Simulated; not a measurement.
## V_O-C_P (+1) in a 48-atom cell of YPO4 (I4_1/amd)

Aim: the structure, spin and electronic states of V_O-C_P in YPO4 (I4_1/amd) with charge +1. The model is a cell of 48 host atoms with 1 site emptied and C put on another atom's site.

Main program and level: unnamed code; plane-wave PAW DFT, PBEsol; relaxation and single points of a defect supercell at fixed charge in a uniform background.

## (1) Starting point

The cell holds 47 atoms: 8 Y, 7 P, 1 C and 31 O. Its edges and angles: a = 9.138 Å, b = 9.138 Å, c = 9.746 Å, α = 57.8°, β = 57.8°, γ = 64.5°. It derives from YPO4 (space group I4_1/amd). Nearest the centre at fractional (0.792, 0.379, 0.208): C12 at 0.77 Å, O27 at 1.88 Å, O36 at 1.98 Å, O43 at 1.98 Å, Y7 at 2.59 Å, Y3 at 3.02 Å, O20 at 3.05 Å, O30 at 3.05 Å. The cell carries charge +1.

Structure file:

```xyz
47
Lattice="0.0000 6.8917 6.0014 6.8917 0.0000 6.0014 6.8917 6.8917 0.0000" Properties=species:S:1:pos:R:3 pbc="T T T"
Y     0.0000    0.0000    0.0000
Y     3.4458    3.4458    3.0007
Y     6.8917    6.8917    6.0014
Y    10.3375   10.3375    9.0021
Y    10.3375    6.8917    4.5010
Y     6.8917    3.4458    7.5017
Y     3.4458    6.8917    4.5010
Y     6.8917   10.3375    7.5017
P     6.8917    3.4458    4.5010
P    10.3375    6.8917    7.5017
P     6.8917   10.3375    4.5010
C     3.4458    6.8917    7.5017
P     3.4458    3.4458    0.0000
P     6.8917    6.8917    3.0007
P     3.4458    3.4458    6.0014
P     6.8917    6.8917    9.0021
O     6.8917    5.6828    2.0330
O    10.3375    9.1286    5.0337
O     6.8917    5.6828    8.0343
O     3.4458    9.1286    5.0337
O    11.5464    6.8917    6.5340
O     1.2089    3.4458    3.5333
O     8.1006   10.3375    9.5347
O     5.6828    3.4458    3.5333
O     9.1286    6.8917    6.5340
O    12.5744   10.3375    9.5347
O     2.2369    6.8917    6.5340
O    10.3375    4.6547    5.0337
O     6.8917    8.1006    2.0330
O     3.4458    4.6547    5.0337
O     6.8917    8.1006    8.0343
O     9.1286    3.4458    6.9691
O     5.6828    6.8917    3.9684
O     9.1286   10.3375    6.9691
O     5.6828    6.8917    9.9698
O     3.4458    1.2089    2.4680
O     6.8917    4.6547    5.4687
O    10.3375    8.1006    8.4694
O     6.8917   11.5464    5.4687
O     6.8917    2.2369    5.4687
O     3.4458    5.6828    2.4680
O     6.8917    9.1286    5.4687
O    10.3375   12.5744    8.4694
O     8.1006    6.8917    3.9684
O     4.6547    3.4458    6.9691
O     8.1006    6.8917    9.9698
O     4.6547   10.3375    6.9691
```

Known beforehand: the electronic dielectric constant, (3.21, 3.21, 3.63), and the static one, (8.66, 8.66, 9.87), computed on the host (DFPT, PBEsol).

The cell's shortest repeat is 9.1 Å.

The total moment is held at 2 μB.

## (2) Relaxing the atoms, PBEsol

Each atom starts 0.05 Å or so off its site in a random direction: a symmetric start keeps its symmetry, and would miss off-centre moves and Jahn–Teller distortions. Forces are taken at the zone centre alone. The cell holds 1 electron fewer than the neutral one, with a uniform background that keeps it neutral on the whole. The moment is locked at 2 μB to get this spin state; other moments, where tried, are runs of their own.

File qp1_M2.relax/input.yaml:

```yaml
crystal:
  lattice:
    - [0.0, 6.89167327, 6.00136869]
    - [6.89167327, 0.0, 6.00136869]
    - [6.89167327, 6.89167327, 0.0]
  atoms:
    - { symbol: "Y", position: [0.0, 0.0, 0.0] }
    - { symbol: "Y", position: [0.25, 0.25, 0.25] }
    - { symbol: "Y", position: [0.5, 0.5, 0.5] }
    - { symbol: "Y", position: [0.75, 0.75, 0.75] }
    - { symbol: "Y", position: [0.125, 0.625, 0.875] }
    - { symbol: "Y", position: [0.375, 0.875, 0.125] }
    - { symbol: "Y", position: [0.625, 0.125, 0.375] }
    - { symbol: "Y", position: [0.875, 0.375, 0.625] }
    - { symbol: P, position: [0.125, 0.625, 0.375] }
    - { symbol: P, position: [0.375, 0.875, 0.625] }
    - { symbol: P, position: [0.625, 0.125, 0.875] }
    - { symbol: P, position: [0.875, 0.375, 0.125] }
    - { symbol: P, position: [0.0, 0.0, 0.5] }
    - { symbol: P, position: [0.25, 0.25, 0.75] }
    - { symbol: P, position: [0.5, 0.5, 0.0] }
    - { symbol: P, position: [0.75, 0.75, 0.25] }
    - { symbol: O, position: [0.0816684, 0.25708385, 0.74291615] }
    - { symbol: O, position: [0.3316684, 0.50708385, 0.99291615] }
    - { symbol: O, position: [0.5816684, 0.75708385, 0.24291615] }
    - { symbol: O, position: [0.8316684, 0.00708385, 0.49291615] }
    - { symbol: O, position: [0.2066684, 0.88208385, 0.7933316] }
    - { symbol: O, position: [0.4566684, 0.13208385, 0.0433316] }
    - { symbol: O, position: [0.7066684, 0.38208385, 0.2933316] }
    - { symbol: O, position: [0.9566684, 0.63208385, 0.5433316] }
    - { symbol: O, position: [0.13208385, 0.4566684, 0.36791615] }
    - { symbol: O, position: [0.38208385, 0.7066684, 0.61791615] }
    - { symbol: O, position: [0.63208385, 0.9566684, 0.86791615] }
    - { symbol: O, position: [0.88208385, 0.2066684, 0.11791615] }
    - { symbol: O, position: [0.00708385, 0.8316684, 0.6683316] }
    - { symbol: O, position: [0.25708385, 0.0816684, 0.9183316] }
    - { symbol: O, position: [0.50708385, 0.3316684, 0.1683316] }
    - { symbol: O, position: [0.75708385, 0.5816684, 0.4183316] }
    - { symbol: O, position: [0.1683316, 0.99291615, 0.3316684] }
    - { symbol: O, position: [0.4183316, 0.24291615, 0.5816684] }
    - { symbol: O, position: [0.6683316, 0.49291615, 0.8316684] }
    - { symbol: O, position: [0.9183316, 0.74291615, 0.0816684] }
    - { symbol: O, position: [0.0433316, 0.36791615, 0.13208385] }
    - { symbol: O, position: [0.2933316, 0.61791615, 0.38208385] }
    - { symbol: O, position: [0.5433316, 0.86791615, 0.63208385] }
    - { symbol: O, position: [0.7933316, 0.11791615, 0.88208385] }
    - { symbol: O, position: [0.11791615, 0.7933316, 0.2066684] }
    - { symbol: O, position: [0.36791615, 0.0433316, 0.4566684] }
    - { symbol: O, position: [0.61791615, 0.2933316, 0.7066684] }
    - { symbol: O, position: [0.86791615, 0.5433316, 0.9566684] }
    - { symbol: O, position: [0.24291615, 0.4183316, 0.75708385] }
    - { symbol: O, position: [0.49291615, 0.6683316, 0.00708385] }
    - { symbol: O, position: [0.74291615, 0.9183316, 0.25708385] }
    - { symbol: O, position: [0.99291615, 0.1683316, 0.50708385] }
  supercell: [1, 1, 1]
  defects: [{ vacancy: 22 }, { substitution: { at: 11, symbol: C } }]
total_charge: 1
basis:
  ecutwfc: 420
  xc_grid: 2
hamiltonian:
  xc: pbesol
kpoints:
  mp_grid: { grid: [1, 1, 1] }
magnetization:
  spin_polarized: true
  initial_magnetization: 2
  spin_locking: { lock_magnetization: hard }
scf:
  occupations: { method: fixed }
  max_iter: 60
output:
  forces: true
  charged_corrections:
    epsilon: [3.21, 3.21, 3.63]
    static_epsilon: [8.66, 8.66, 9.87]
    defect_position: [0.791602, 0.378926, 0.208398]
relax:
  f_tol: 0.02
  max_steps: 80
  random_displacement: { amplitude: 0.05, seed: 9407 }
checkpoint:
  write: "../qp1_M2.relax.run"
  compress: false
  write_wavefunctions: true
  write_every: 100000
```

The run is started by

```sh
> dft run input.yaml --threads 2 --pin off --max-ram 3768MiB --backend cpu --events-out ev --progress --plain --runs-dir out
```

Numbers of over 12 decimals in the logs are rounded to 6 here.

The program printed:

```text
[... repeated set-up lines and file paths are left out, and long positions are rounded to six places ...]
Engine: dft, aarch64-unknown-linux-gnu
Pseudopotentials: kind: paw
Pseudopotential: Y, paw, valence charge 11, recommended cutoff 420 eV (normal), Y.paw
Pseudopotential: P, paw, valence charge 5, recommended cutoff 420 eV (normal), P.paw
Pseudopotential: C, paw, valence charge 4, recommended cutoff 420 eV (normal), C.paw
Pseudopotential: O, paw, valence charge 6, recommended cutoff 420 eV (normal), O.paw
Functional definition: PBEsol
  exchange = pbesol_x
  correlation = pbesol_c
Crystal: 47 atoms, lattice volume = 570.072 Å³
Basis set: ecut = 420 eV, 11153 PW (Γ), exchange–correlation on 128×128×144 points (8 copies of the dense FFT grid, shifted against one another)
Bands: 204, of which v1, the nominal top of the filled ones, is band 156 counted from 1 (155 counted from 0)
Symmetry: 1 space group operations
k-points: 1
Non-local potential: Y, projectors of the file, l = 0: 3, l = 1: 2, l = 2: 2, l = 3: 1
Non-local potential: P, projectors of the file, l = 0: 2, l = 1: 2, l = 2: 2
Non-local potential: C, projectors of the file, l = 0: 2, l = 1: 2, l = 2: 1
Non-local potential: O, projectors of the file, l = 0: 2, l = 1: 2, l = 2: 1
PAW form: soft (Blöchl's): semilocal exchange-correlation on the pseudo side does not see the compensation charge
PAW frozen core: Y, regenerated for the run's functional, and the local potential with it (the file was generated under x = pbe(κ = 0.804, μ = 0.219515), c = pbe(β = 0.066725))
PAW frozen core: P, regenerated for the run's functional, and the local potential with it (the file was generated under x = pbe(κ = 0.804, μ = 0.219515), c = pbe(β = 0.066725))
PAW frozen core: C, regenerated for the run's functional, and the local potential with it (the file was generated under x = pbe(κ = 0.804, μ = 0.219515), c = pbe(β = 0.066725))
PAW frozen core: O, regenerated for the run's functional, and the local potential with it (the file was generated under x = pbe(κ = 0.804, μ = 0.219515), c = pbe(β = 0.066725))
PAW one-centre angular grid: Y, 590 points (default); XC on 64 Gauss nodes
PAW one-centre angular grid: P, 110 points (default); XC on 64 Gauss nodes
PAW one-centre angular grid: C, 110 points (default); XC on 64 Gauss nodes
PAW one-centre angular grid: O, 110 points (default); XC on 64 Gauss nodes
Initial density: superposition of atomic densities (chi_scale 0.1, normalization cell, long waves kept (reshape's long-wave potential 0.09 eV rms))
Starting moments: Σ|m| = 2 μB on 47 of 47 sites
Initial wavefunctions: pseudopotential atomic-orbital guess
Functional: x = pbesol(κ = 0.804, μ = 0.123457), c = pbesol(β = 0.046)
SCF iter   1: F=—  HF=-53258.816908 eV  |F-HF|=—  |Δ(HF+E_count)|=         —  Δρ=4.97e-2 (↑4.34e-2 ↓4.97e-2)  dr2=6.99e1  dr2_m=5.68e-1  M=2.000 μB ∫|m|=2.067 μB  β_m=0.30  ethr=3.10e-3  ⟨swp⟩=6.0  Hψ=1230  notcnv=0  defer=86
preconditioner: auto → Resta (q_TF=auto, 2.468 Å⁻¹)  ε∞=3.8  [insulator: Δε(μ)=0.499 eV  Ē_g=15.992 eV  n_scr=152 (ndim 8)  ℏωp=26.8 eV  f_vac=0.000  ε∞_Penn≈3.8]
spin=Collinear: Resta preconditioning applied to the charge; magnetization (m = ρ↑ − ρ↓) channel mixes plain (no charge-response kernel on spin).
SCF iter   2: F=—  HF=-53245.337788 eV  |F-HF|=—  |Δ(HF+E_count)|=    1.35e1  Δρ=2.88e-2 (↑2.72e-2 ↓2.88e-2)  dr2=2.38e1  dr2_m=3.42e-1  M=2.000 μB ∫|m|=2.058 μB  β_m=0.48  ethr=3.10e-3  ⟨swp⟩=3.0  Hψ=677  notcnv=0  defer=90
SCF iter   3: F=—  HF=-53239.010165 eV  |F-HF|=—  |Δ(HF+E_count)|=    6.33e0  Δρ=1.60e-2 (↑9.86e-3 ↓1.60e-2)  dr2=3.51e0  dr2_m=1.94e-1  M=2.000 μB ∫|m|=2.127 μB  β_m=0.52  ethr=3.10e-3  ⟨swp⟩=3.5  Hψ=730  notcnv=0  defer=91
SCF iter   4: F=—  HF=-53238.862985 eV  |F-HF|=—  |Δ(HF+E_count)|=   1.47e-1  Δρ=1.58e-2 (↑6.52e-3 ↓1.58e-2)  dr2=2.89e0  dr2_m=1.70e-1  M=2.000 μB ∫|m|=2.103 μB  β_m=0.44  ethr=1.12e-3  ⟨swp⟩=4.0  Hψ=624  notcnv=0  defer=92
SCF iter   5: F=—  HF=-53238.533266 eV  |F-HF|=—  |Δ(HF+E_count)|=   3.30e-1  Δρ=5.05e-3 (↑2.51e-3 ↓5.05e-3)  dr2=3.26e-1  dr2_m=2.05e-2  M=2.000 μB ∫|m|=2.112 μB  β_m=0.51  ethr=9.27e-4  ⟨swp⟩=3.0  Hψ=564  notcnv=0  defer=92
SCF iter   6: F=—  HF=-53238.546609 eV  |F-HF|=—  |Δ(HF+E_count)|=   1.33e-2  Δρ=5.19e-3 (↑2.00e-3 ↓5.19e-3)  dr2=3.07e-1  dr2_m=1.97e-2  M=2.000 μB ∫|m|=2.115 μB  β_m=0.45  ethr=1.05e-4  ⟨swp⟩=3.5  Hψ=563  notcnv=0  defer=92
SCF iter   7: F=—  HF=-53238.534523 eV  |F-HF|=—  |Δ(HF+E_count)|=   1.21e-2  Δρ=1.64e-3 (↑9.30e-4 ↓1.64e-3)  dr2=3.98e-2  dr2_m=1.32e-3  M=2.000 μB ∫|m|=2.117 μB  β_m=0.49  ethr=9.84e-5  ⟨swp⟩=2.0  Hψ=555  notcnv=0  defer=92
SCF iter   8: F=—  HF=-53238.539291 eV  |F-HF|=—  |Δ(HF+E_count)|=   4.77e-3  Δρ=1.28e-3 (↑4.36e-4 ↓1.28e-3)  dr2=1.67e-2  dr2_m=1.62e-3  M=2.000 μB ∫|m|=2.118 μB  β_m=0.43  ethr=1.28e-5  ⟨swp⟩=3.0  Hψ=548  notcnv=0  defer=92
SCF iter   9: F=—  HF=-53238.540030 eV  |F-HF|=—  |Δ(HF+E_count)|=   7.39e-4  Δρ=3.14e-4 (↑2.62e-4 ↓3.14e-4)  dr2=1.24e-3  dr2_m=7.69e-5  M=2.000 μB ∫|m|=2.119 μB  β_m=0.57  ethr=5.36e-6  ⟨swp⟩=2.0  Hψ=516  notcnv=0  defer=92
SCF iter  10: F=—  HF=-53238.542443 eV  |F-HF|=—  |Δ(HF+E_count)|=   2.41e-3  Δρ=1.88e-4 (↑1.11e-4 ↓1.88e-4)  dr2=4.09e-4  dr2_m=3.06e-5  M=2.000 μB ∫|m|=2.119 μB  β_m=0.58  ethr=3.99e-7  ⟨swp⟩=2.5  Hψ=606  notcnv=0  defer=92
SCF iter  11: F=—  HF=-53238.542671 eV  |F-HF|=—  |Δ(HF+E_count)|=   2.28e-4  Δρ=3.97e-5 (↑2.97e-5 ↓3.97e-5)  dr2=2.28e-5  dr2_m=1.16e-6  M=2.000 μB ∫|m|=2.119 μB  β_m=0.64  ethr=1.31e-7  ⟨swp⟩=2.0  Hψ=525  notcnv=0  defer=92
SCF iter  12: F=—  HF=-53238.542693 eV  |F-HF|=—  |Δ(HF+E_count)|=   2.20e-5  Δρ=2.06e-5 (↑1.58e-5 ↓2.06e-5)  dr2=5.83e-6  dr2_m=2.47e-7  M=2.000 μB ∫|m|=2.119 μB  β_m=0.69  ethr=3.21e-9  ⟨swp⟩=4.5  Hψ=1154  notcnv=0
SCF iter  13: F=—  HF=-53238.542698 eV  |F-HF|=—  |Δ(HF+E_count)|=   4.54e-6  Δρ=1.93e-5 (↑7.97e-6 ↓1.93e-5)  dr2=3.95e-6  dr2_m=2.83e-7  M=2.000 μB ∫|m|=2.119 μB  β_m=0.60  ethr=1.87e-9  ⟨swp⟩=3.5  Hψ=962  notcnv=0
SCF iter  14: F=—  HF=-53238.542698 eV  |F-HF|=—  |Δ(HF+E_count)|=   4.78e-7  Δρ=2.28e-5 (↑6.17e-6 ↓2.28e-5)  dr2=5.30e-6  dr2_m=4.72e-7  M=2.000 μB ∫|m|=2.119 μB  β_m=0.45  ethr=1.27e-9  ⟨swp⟩=3.5  Hψ=924  notcnv=0
SCF iter  15: F=-53238.542697 eV  HF=-53238.542698 eV  |F-HF|=6.20e-7  |Δ(HF+E_count)|=   1.17e-7  Δρ=9.26e-6 (↑2.93e-6 ↓9.26e-6)  dr2=9.10e-7  dr2_m=7.47e-8  M=2.000 μB ∫|m|=2.119 μB  ethr=1.27e-9  ⟨swp⟩=3.0  Hψ=853  notcnv=0
SCF 1 converged in 15 iterations: F = -53238.542697 eV  dr2 = 9.10e-7
[...]
relax step   3: F+E_penalty+E_count = -53241.91314951 eV  Δ(F+E_penalty+E_count) = -9.805e-1 eV  max|allowed force component| = 1.620e0 eV/Å  Δτ_max = 0.1609 Å  (10 SCF iters, dr2 threshold 1.00e-4 eV, accepted)
relax step   4: F+E_penalty+E_count = -53242.05579950 eV  Δ(F+E_penalty+E_count) = -1.426e-1 eV  max|allowed force component| = 1.931e0 eV/Å  Δτ_max = 0.1608 Å  (8 SCF iters, dr2 threshold 1.00e-4 eV, accepted)
relax step   5: F+E_penalty+E_count = -53242.14352717 eV  Δ(F+E_penalty+E_count) = -8.773e-2 eV  max|allowed force component| = 2.355e-1 eV/Å  Δτ_max = 0.0576 Å  (8 SCF iters, dr2 threshold 1.00e-4 eV, accepted)
relax step   6: F+E_penalty+E_count = -53242.15181288 eV  Δ(F+E_penalty+E_count) = -8.286e-3 eV  max|allowed force component| = 6.772e-2 eV/Å  Δτ_max = 0.0342 Å  (9 SCF iters, dr2 threshold 3.47e-6 eV, accepted)
relax step   7: F+E_penalty+E_count = -53242.15240426 eV  Δ(F+E_penalty+E_count) = -5.914e-4 eV  max|allowed force component| = 3.144e-2 eV/Å  Δτ_max = 0.0041 Å  (9 SCF iters, accepted)
SCF iter   1: F=—  HF=-53242.151260 eV  |F-HF|=—  |Δ(HF+E_count)|=         —  Δρ=1.64e-4 (↑1.56e-4 ↓1.64e-4)  dr2=1.52e-4  dr2_m=4.52e-5  M=2.000 μB ∫|m|=2.070 μB  β_m=0.30  ethr=7.90e-7  ⟨swp⟩=4.0  Hψ=820  notcnv=0  defer=92
SCF iter   2: F=—  HF=-53242.151267 eV  |F-HF|=—  |Δ(HF+E_count)|=   6.96e-6  Δρ=1.15e-4 (↑1.15e-4 ↓1.11e-4)  dr2=6.70e-5  dr2_m=2.13e-5  M=2.000 μB ∫|m|=2.070 μB  β_m=0.52  ethr=4.87e-8  ⟨swp⟩=2.0  Hψ=582  notcnv=0  defer=92
SCF iter   3: F=—  HF=-53242.152489 eV  |F-HF|=—  |Δ(HF+E_count)|=   1.22e-3  Δρ=1.11e-4 (↑5.03e-5 ↓1.11e-4)  dr2=1.16e-4  dr2_m=1.53e-5  M=2.000 μB ∫|m|=2.070 μB  β_m=0.48  ethr=2.15e-8  ⟨swp⟩=2.0  Hψ=668  notcnv=0  defer=92
SCF iter   4: F=—  HF=-53242.152484 eV  |F-HF|=—  |Δ(HF+E_count)|=   5.11e-6  Δρ=2.56e-5 (↑9.94e-6 ↓2.56e-5)  dr2=5.39e-6  dr2_m=8.59e-7  M=2.000 μB ∫|m|=2.070 μB  β_m=0.43  ethr=2.15e-8  ⟨swp⟩=2.0  Hψ=593  notcnv=0  defer=92
SCF iter   5: F=—  HF=-53242.152484 eV  |F-HF|=—  |Δ(HF+E_count)|=   2.62e-7  Δρ=9.10e-6 (↑9.10e-6 ↓7.30e-6)  dr2=5.68e-7  dr2_m=7.23e-8  M=2.000 μB ∫|m|=2.070 μB  β_m=0.57  ethr=1.73e-9  ⟨swp⟩=2.0  Hψ=587  notcnv=0  defer=92
SCF iter   6: F=—  HF=-53242.152484 eV  |F-HF|=—  |Δ(HF+E_count)|=   8.21e-8  Δρ=6.44e-6 (↑3.00e-6 ↓6.44e-6)  dr2=3.36e-7  dr2_m=5.56e-8  M=2.000 μB ∫|m|=2.070 μB  β_m=0.60  ethr=1.82e-10  ⟨swp⟩=2.5  Hψ=624  notcnv=0  defer=92
SCF iter   7: F=-53242.152484 eV  HF=-53242.152484 eV  |F-HF|=5.36e-9  |Δ(HF+E_count)|=   1.57e-8  Δρ=1.46e-6 (↑1.01e-6 ↓1.46e-6)  dr2=2.07e-8  dr2_m=1.39e-9  M=2.000 μB ∫|m|=2.070 μB  ethr=3.21e-11  ⟨swp⟩=2.5  Hψ=1226  notcnv=0
SCF 8 converged in 7 iterations: F = -53242.152484 eV  dr2 = 2.07e-8
relax step   8: F+E_penalty+E_count = -53242.15248368 eV  Δ(F+E_penalty+E_count) = -7.943e-5 eV  max|allowed force component| = 9.089e-3 eV/Å  Δτ_max = 0.0036 Å  (7 SCF iters, accepted)
NSCF: frozen V_eff on 1 k-points
the band table was solved once a step of the walk had ended and its energy, with any forces and stress, was formed, with the checks that follow a solve (2035 applications of the Hamiltonian). They found nothing against the state; [...]
SCF converged after 7 iterations
Stability checked in part: among states of this total moment the steps that led to this state did not find it unstable. No probe was made; neither looks for a lower state of another moment (fixed_total_moment; see scf.lower_state_search)
Magnetization: 2.0000 μB (157.0000 up, 155.0000 down)
Absolute magnetization: 2.0704 μB (∫|ρ↑−ρ↓|, with the PAW one-centre terms)
Spin contamination: 0.0032 ħ² per cell (⟨S²⟩ above its minimum at these occupations)
Per-site moments (μB) at R_I (Å): [(0.00408274, 0.936997), (0.00129875, 0.946432), (0.015269, 0.919492), [... 44 left out ...]
Free energy (F): -53242.152484 eV
Harris-Foulkes:  -53242.152484 eV  (|F-HF|=5.36e-9)
Internal energy: -53242.152484 eV  (E = F + TS)
E sigma→0 (E₀):  -53242.152484 eV
Fermi energy:    8.055008 (↑ 9.600877, ↓ 6.227432) eV
--- Per-component energies (eV) ---
  E_band       = -1293.120978
  E_kinetic    = 8545.725949
  E_local      = -17113.253084  (includes V_loc(G=0)·N_el)
  E_nonlocal   = 2144.920344
  E_hartree    = 5870.477829
  E_xc         = -4128.024863
  E_vxc        = -4995.093676  (∫ρ·V_xc dr)
  E_paw        = -30894.312894  (= ΣΔE_a)
  E_vpaw       = -1616.452521  (= ΣTr[D̂ρ^β])
  E_aug_tail   = 0.077686  (compensation charges beyond the density's cutoff)
  E_ewald      = -17670.391331
  E_core_change = 2.627880  (= ΣΔE_core)
  E_smearing   = -0.000000  (= −TS)
  E_closure    = 0.000000  (closes the sum)
  E_deformation_potential = 16.035314  (in the stress; not in F)
  Σ components = -53242.152484   (vs F -53242.152484, Δ=0.00e0)
--- Forces (eV/Å), atoms counted from 1 ---
  atom   1  Y     -0.00340112    -0.00024766    -0.00161595
  atom   2  Y      0.00049045     0.00022565    -0.00009288
  atom   3  Y      0.00303676     0.00020757    -0.00311387
  [... 3 atoms left out ...]
  atom   7  Y     -0.00295634     0.00021116     0.00859133
  [... 4 atoms left out ...]
  atom  12  C      0.00402324    -0.00012141    -0.00908960
  [... 6 atoms left out ...]
  atom  19  O      0.00079121    -0.00186190    -0.00029283
  atom  20  O      0.00067486     0.00199444     0.00022147
  [... 6 atoms left out ...]
  atom  27  O     -0.00208052    -0.00069185    -0.00300568
  [... 2 atoms left out ...]
  atom  30  O      0.00081346    -0.00279884    -0.00008498
  atom  31  O      0.00105414     0.00185478     0.00054907
  [... 4 atoms left out ...]
  atom  36  O      0.00248670    -0.00324562     0.00276892
  [... 6 atoms left out ...]
  atom  43  O      0.00284082     0.00281779     0.00226771
  [... 4 atoms left out ...]
  max |Σ_I F_I| component: 7.85e-5 eV/Å
--- Charged-cell corrections in eV (Makov–Payne, q = +1.000 e, ε = [8.660, 8.660, 9.870]) ---
  F (periodic)     = -53242.152484  (uncorrected; the corrections below are reported, never added to it)
  E_corr1          = +0.277225  (monopole, q²α_M/2ε̄L, of the cell on which ε is isotropic)
  F Makov-Payne    = -53241.875259  (F + E_corr1; no measured alignment; for a localised charge, not one spread in a band: unchecked)
  no potential alignment in this run, which stands beside a crystal: run the host's input off dft write-host-input, and read the two finished runs by dft place-levels (neither reads a slab, a wire or a sheet, whose cell leaves a vacuum)
--- Band table (eV) ---
  k-point 0 ↑: bands = ["-33.4318", "-33.4254", "-33.3442", "-33.3266", [... 196 left out ...] "15.9164", "15.9167", "15.9585", "16.0527"]
  k-point 0 ↓: bands = ["-33.4091", "-33.4018", "-33.3399", "-33.3251", [... 196 left out ...] "15.9425", "15.9712", "15.9743", "16.0782"]
--- Relaxed structure (8 steps of the walk, 8 accepted, 0 SCFs on fresh bases) ---
  F+E_penalty+E_count = -53242.15248368 eV   max|allowed force component| = 9.089e-3 eV/Å
  atoms:
    - { symbol: Y, position: [0.003242, -0.000350, -0.003293] }
    - { symbol: Y, position: [0.246679, 0.248689, 0.253219] }
    - { symbol: Y, position: [0.493292, 0.505829, 0.506651] }
    [... 3 atoms left out ...]
    - { symbol: Y, position: [0.629037, 0.123115, 0.370908] }
    [... 4 atoms left out ...]
    - { symbol: C, position: [0.895436, 0.368865, 0.104525] }
    [... 6 atoms left out ...]
    - { symbol: O, position: [0.583548, 0.751179, 0.242012] }
    - { symbol: O, position: [0.827944, 0.012449, 0.493221] }
    [... 6 atoms left out ...]
    - { symbol: O, position: [0.884508, 0.220591, 0.115471] }
    [... 2 atoms left out ...]
    - { symbol: O, position: [0.506743, 0.333670, 0.171994] }
    - { symbol: O, position: [0.757923, 0.576784, 0.416406] }
    [... 4 atoms left out ...]
    - { symbol: O, position: [0.028329, 0.358343, 0.132944] }
    [... 6 atoms left out ...]
    - { symbol: O, position: [0.867037, 0.519643, 0.971613] }
    [... 4 atoms left out ...]
```

Elapsed: 1.7 min, on 2 threads of Arm Neoverse V2, shared host; peak memory 1.1 GiB; 3.3 min of CPU time.

(Continued in part 2 of 2.)

[Logs are printed without paths, hosts, clocks, repeated set-up lines and the standing remarks that a program may print on its own settings, such as how far it seeks lower states.]

[Hosts, paths, dates, database ids (printed as entryN), source tags and the programs' standing remarks are cut or masked in the printed files.]

[A defect's name tells the site on which it was built; relaxed atoms can leave that site.]

[For some hosts the program warned that the k-mesh of the response run may be too coarse for force constants and the static dielectric constant; such warnings are not shown here.]
